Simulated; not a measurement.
Records of electronic-structure calculations.

Li_i (8-fold void) in LiBr from one Python script. The cell holds 55 atoms: 28 Li and 27 Br. Cell: a = 11.481 Å, b = 11.481 Å, c = 11.481 Å, α = 60.0°, β = 60.0°, γ = 60.0°. It derives from LiBr (space group Fm-3m). Nearest the centre at fractional (0.917, 0.250, 0.250): Li55 at 0.00 Å, Br2 at 2.34 Å, Li9 at 2.34 Å, Br40 at 2.34 Å, Li3 at 2.34 Å, Br44 at 2.34 Å, Li7 at 2.34 Å, Li45 at 2.34 Å. The calculation used plane-wave PAW DFT, PBEsol; Python script: charge states of a defect supercell, host, and levels with image-charge correction and alignment, with 1x1x1 shifted 0.25 0.25 0.25 k-mesh, twin task dl-13d43fc5a9cad85f. The gap of the host is 4.97 eV, the level (plus 1/0) is 4.99 eV from the valence top, at or inside a band and the level (0/minus 1) is 5.01 eV from the valence top, at or inside a band. It took 1 run, 3.2 min in all on 4 threads of Arm Neoverse V2, shared host (the runs of this entry). The script places no level clear of the bands, in a gap of 4.97 eV. (+1/0) and (0/−1) fall at or inside a band, where the carrier may not be bound to the defect. Only the listed charges were run, so further levels can't show. Keep in mind: one k-point off the zone centre stands for the whole zone; PBEsol makes the gap too small and tends to spread out bound carriers.

[Hosts, paths, dates, database ids (printed as entryN), source tags and the programs' standing remarks are cut or masked in the printed files.]
